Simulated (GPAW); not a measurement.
# CdMoO4 (I4_1/a): G0W0 with GPAW, start to end, part 2 of 2

Wanted: ground state, empty states, screening and self-energy for CdMoO4 (I4_1/a).

GPAW 26.7.0; LDA and many-body steps on it, plane waves. Known limits of the many-body steps: not at the basis limit; d shell near the gap, gap tends to lie low; no spin-orbit coupling.

So far. Step 2 (Ground state): The gap is indirect, with the least direct gap 0.05 eV higher. Step 3 (Bands along the symmetry lines): The gap is 2.341 eV, −0.014 eV from the run before at this level.

## 4. Empty states on the mesh, 4×4×4 mesh, 693 bands

Level of this step: DFT, LDA, plane waves, PAW (GPAW).

The sums over transitions need many empty states on a uniform mesh; this step solves for them.

run.py

```python
import json
import numpy as np
from gpaw.mpi import world
from gpaw import GPAW

calc = GPAW('gs.gpw').fixed_density(kpts={'size': (4, 4, 4), 'gamma': True},
    parallel={'domain': 1, 'band': 1},
    txt='nscf.txt')
calc.diagonalize_full_hamiltonian(nbands=693)
calc.write('full.gpw', mode='all')
res = {}
kpts = calc.get_ibz_k_points()
res['kpts'] = kpts
res['eigenvalues'] = [calc.get_eigenvalues(kpt=k) for k in range(len(kpts))]
res['n_electrons'] = calc.get_number_of_electrons()

if world.rank == 0:
    with open('result.json', 'w') as f:
        json.dump(res, f, default=lambda x: x.tolist())
```

The run is started by

```sh
$ mpirun -n 8 gpaw python run.py
```

Numbers of over 12 decimals in the logs are rounded to 6 here.

The program printed:

```text
Diagonalizing LCAO Hamiltonian
Converting LCAO to pw mode
convergence criteria:
- Maximum integral of absolute [eigenst]ate change: 4e-08 eV^2 / valence electron
maximum number of iterations: 100

SCF iterations
|iter     |     time |      energy | eigst |  dens |
|iter:   1|  |             | +0.65 |       |
|iter:   2|  |             | -0.85 |       |
|iter:   3|  |             | -1.87 |       |
[...]
|iter:  11|  |             | -6.52 |       |
|iter:  12|  |             | -7.02 |       |
|iter:  13|  |             | -7.45c|       |
SCF steps: 13
  __  _  _
 | _ |_)|_||  |
 |__||  | ||/\| - 26.7.0

Input parameters:
  mode=PW(ecut=600.0),
  convergence={'density': 1e-06, 'bands': -3},
  gpts=array([40, 40, 40]),
  kpts=MonkhorstPack(size=(4, 4, 4), gamma=True),
  maxiter=100,
  nbands=62,
  occupations=Occupations(name='fermi-dirac', width=0.001, fixmagmom=False),
  parallel={'domain': 1, 'band': 1},
  xc=XC(name='LDA')
Matrix size: 4967x4967
# Writing to full.gpw (mode='all')
  [... matrices ...]

timing:  # [seconds]
  Total: 335.209  # ━━━━━━━━━━━━━━━━━━━━━━━━━━━━━━━━━━━━━━━━━━━━━━━━━━━━━━━━━
```

It took 6.4 min on 8 MPI ranks of Arm Neoverse V1, shared host; peak memory 17 GiB; 46 min of CPU time.

Numbers from this step:

* gap: 2.396 eV
* k of the valence top: 0.5, 0.25, 0.5
* k of the conduction bottom: 0, 0, 0
* least direct gap: 2.402 eV
* k points computed: 14
* lowest point of the top converged band, above the valence top: 144.7311 eV

On this mesh the gap is 2.396 eV. The earlier step found 2.355 eV, so this mesh misses an edge.

## 5. Screening and self-energy, 4×4×4 mesh, 112 bands, screening to 48 eV

G0W0 replaces the xc potential by the self-energy, built once from these orbitals. Only a window of levels is corrected, while the sums run over the empty bands that the input names.

This step: G0W0 on LDA, plane waves, PAW.

run.py

```python
import json
import numpy as np
from gpaw.mpi import world
from gpaw.response.g0w0 import G0W0

gw = G0W0('full.gpw',
    filename='gw',
    kpts=[0, 10],
    bands=(48, 52),
    ecut=48,
    nbands=112,
    integrate_gamma='WS',
    ppa=True)
gw.calculate()
res = {mode: {k: v for k, v in r.items() if k != 'sigma_eskwn'}
       for mode, r in gw.all_results.items()}

if world.rank == 0:
    with open('result.json', 'w') as f:
        json.dump(res, f, default=lambda x: x.tolist())
```

The run is started by

```sh
$ mpirun -n 8 gpaw python run.py
```

The program printed:

```text
Using integrator: PointIntegrator
FrequencyGridDescriptor(from 0.000+0.000j to 0.000+27.211j eV, 2 points)
Nonperiodic BCs:  [False False False]
Using integrator: PointIntegrator
FrequencyGridDescriptor(from 0.000+0.000j to 0.000+27.211j eV, 2 points)
Nonperiodic BCs:  [False False False]
  ___  _ _ _
 |   || | | |
 | | || | | |
 |__ ||_____|
 |___|

BZ k-points: Symmetries present (total): 4

  [... matrices ...]
64 k-points: 4 x 4 x 4 Monkhorst-Pack grid + [1/8,1/8,1/8]
14 k-points in the irreducible part of the Brillouin zone
       k-points in crystal coordinates                weights
   0:     0.00000000    0.00000000    0.00000000          1/64
   1:     0.25000000   -0.25000000    0.00000000          4/64
   2:     0.25000000   -0.25000000    0.25000000          4/64
   3:     0.25000000    0.00000000    0.00000000          8/64
   4:     0.25000000    0.25000000   -0.25000000          2/64
   5:     0.25000000    0.25000000    0.25000000          2/64
   6:     0.50000000    0.00000000    0.25000000          8/64
   7:     0.50000000    0.00000000    0.50000000          4/64
   8:     0.50000000    0.25000000    0.00000000          8/64
   9:     0.50000000    0.25000000    0.25000000          8/64
          ...
  13:     0.50000000    0.50000000    0.50000000          1/64

Distributing spins, k-points and bands (1 x 2 x 4) over 8 processes
Number of blocks: 1

Quasi particle states:
k-points (IBZ indices): [0, 10]
Band range: (48, 52)
  [... matrices ...]
Computational parameters:
Plane wave cut-off: 48 eV
Number of bands: 112
Coulomb cutoff: None
Broadening: 0.1 eV

fxc modes: GW
Kernel: RPA
Using Godby-Needs plasmon-pole approximation:
  Fitting energy: i*E0, E0 = 1.000 Hartree
Summing all q:

Calculating screened Coulomb potential
No Coulomb truncation
FrequencyGridDescriptor(from 0.000+0.000j to 0.000+27.211j eV, 2 points)
Removing empty qpoint cache files...

Calculating chi0 body with:
    Ground state adapter containing:
    Number of spins: 1
    Number of kpoints: 64
    Number of irreducible kpoints: 14
    Number of completely occupied states: 50
    Number of partially occupied states: 50
    Occupied states memory: 48.828125 M / cpu

    Linear response parametrization:
    q_c: [0.0, 0.0, 0.0]
    Number of frequency points: 2
    Planewave cutoff: 48.0
    Number of bands: 112
    Number of planewaves: 107
    Broadening (eta): 1e-06
    comm.size: 8
    kncomm.size: 8
    blockcomm.size: 1

    Memory estimate of potentially large arrays:
        chi0_wGG: 0.349396 M / cpu
Integrating chi0 body.

Symmetries of q_c:
    Direct symmetries (Uq -> q): 4
    Indirect symmetries (TUq -> q): 4
In total 8 allowed symmetries.

  [... matrices ...]
14 groups of equivalent kpoints. 78.125% reduction.

Integral kind: response function
Integrating chi0 head and wings.

Symmetries of q_c:
    Direct symmetries (Uq -> q): 4
    Indirect symmetries (TUq -> q): 4
In total 8 allowed symmetries.

  [... matrices ...]
14 groups of equivalent kpoints. 78.125% reduction.

Integral kind: response function wings

Calculating chi0 body with:
    Ground state adapter containing:
    Number of spins: 1
    Number of kpoints: 64
    Number of irreducible kpoints: 14
    Number of completely occupied states: 50
    Number of partially occupied states: 50
    Occupied states memory: 48.828125 M / cpu

    Linear response parametrization:
[... the further q-points ...]

Results:
f:      Occupation numbers
eps:     KS-eigenvalues [eV]
vxc:     KS vxc [eV]
exx:     Exact exchange [eV]
sigma:   Self-energies [eV]
dsigma:  Self-energy derivatives
Z:       Renormalization factors
qp:      QP-energies [eV]

k-point 0 (0): (0.000, 0.000, 0.000)                GW
band       f     eps     vxc     exx   sigma  dsigma       Z      qp
                                                                   GW
  48   1.000   4.130 -21.380 -26.139   4.925  -0.300   0.769   4.257
  49   1.000   4.130 -21.380 -26.139   4.925  -0.300   0.769   4.257
  50   0.000   6.532 -19.813 -14.164  -2.833  -0.220   0.820   8.840
  51   0.000   8.106 -22.090 -16.164  -2.828  -0.243   0.804  10.598

k-point 1 (10): (0.500, 0.250, 0.500)                GW
band       f     eps     vxc     exx   sigma  dsigma       Z      qp
                                                                   GW
  48   1.000   3.979 -21.405 -26.171   4.902  -0.300   0.769   4.083
  49   1.000   4.136 -21.654 -26.318   4.855  -0.298   0.770   4.283
  50   0.000   7.113 -20.101 -14.394  -2.864  -0.224   0.817   9.436
  51   0.000   7.474 -20.029 -14.317  -2.908  -0.224   0.817   9.766
```

The job ended after 6.7 min (8 MPI ranks; peak memory 7.5 GiB).

This step gave:

| Property | Result |
| --- | --- |
| G0W0 gap on the points computed | 4.557 eV |
| least direct G0W0 gap on the computed points | 4.583 eV |
| Z at the valence top | 0.7703 |
| Z at the conduction bottom | 0.8198 |
| starting gap on the mesh | 2.396 eV |
| k of the valence top | 0.5, 0.25, 0.5 |
| k of the conduction bottom | 0, 0, 0 |

The gap on the mesh goes from 2.40 eV to 4.56 eV, a correction of +2.16 eV. The start differs from the 2.36 eV found before because the two sample other k points.

Limits: finite bands, cutoff and mesh; d shell near the gap, gap tends to lie low; no spin-orbit coupling. v1 is the top filled band, c1 the lowest empty one. Levels before and after the correction, in eV, zero at the valence-band top of each column:

```tsv
	conduction bottom	valence top
Kohn-Sham	2.40	0.00
G0W0	4.56	0.00
```

```tsv
	level	energy (eV)
Kohn-Sham	Γ v2-v1	-0.006
Kohn-Sham	Γ c1	2.396
Kohn-Sham	Γ c2	3.970
Kohn-Sham	(0.5 0.25 0.5) v2	-0.156
Kohn-Sham	(0.5 0.25 0.5) v1	0.000
Kohn-Sham	(0.5 0.25 0.5) c1	2.978
Kohn-Sham	(0.5 0.25 0.5) c2	3.339
G0W0	Γ v2-v1	-0.025
G0W0	Γ c1	4.557
G0W0	Γ c2	6.316
G0W0	(0.5 0.25 0.5) v2	-0.199
G0W0	(0.5 0.25 0.5) v1	0.000
G0W0	(0.5 0.25 0.5) c1	5.153
G0W0	(0.5 0.25 0.5) c2	5.483
```

## 6. Where the time went

Times are wall times on 8 MPI ranks of Arm Neoverse V1, shared host, good to a factor of about two.

```tsv
step	time	share	memory (GiB)
ground state	100 s	9 %	2.1
bands along the symmetry lines	2.8 min	16 %	3.1
empty states on the mesh	6.4 min	36 %	17
screening and self-energy	6.7 min	38 %	7.5
```

## 7. What came out

| Property | Result |
| --- | --- |
| LDA gap | 2.34 eV, indirect |
| G0W0 gap on the mesh | 4.56 eV |
| G0W0 gap over the zone (rigid shift) | 4.50 eV |
| GW settings | 4×4×4 mesh, 112 bands, screening to 48 eV, Godby-Needs plasmon pole |
| known limits | not at the basis limit; d shell near the gap, gap tends to lie low; no spin-orbit coupling |

In words: G0W0 moves the gap on the mesh from 2.40 eV to 4.56 eV (+2.16 eV), with Z of 0.77 and 0.82 at the edges. The mesh misses the band edges by 0.05 eV in all; a rigid shift gives 4.50 eV for the zone. Only 2 of the mesh's irreducible points were corrected, so a valley elsewhere could overtake. Bands and cutoff are finite, so the gap is not at the basis limit. The miss can reach some tenths of an eV and take either sign; the mesh is an error of its own. These stock PAW sets were not made for GW. In the G0W0 run levels were corrected at 2 k points alone, so a gap called «on the mesh» is the least over those, and an edge elsewhere would be missed. A denser mesh or path gives a starting gap of 2.34 eV: the GW mesh misses a band edge, so its gaps are not the fundamental one. A d shell, filled or nearly so, lies near the gap. One-shot GW converges very slowly in bands there, not always from below, and on a semilocal start the gap tends to come out low; starts rich in exact exchange can overshoot instead. The many-body steps are scalar-relativistic: spin-orbit coupling is not in them.

[Paths, hosts, dates, memory and timing lines, banners, echoed tables and standing remarks are left out of the program output.]

[Logs are printed without paths, hosts, clocks, repeated set-up lines and the standing remarks that a program may print on its own settings, such as how far it seeks lower states.]

[Runs of the session that timed out or met a known fault of the program may be left out.]

[Hosts, paths, dates, database ids (printed as entryN), source tags and the programs' standing remarks are cut or masked in the printed files.]
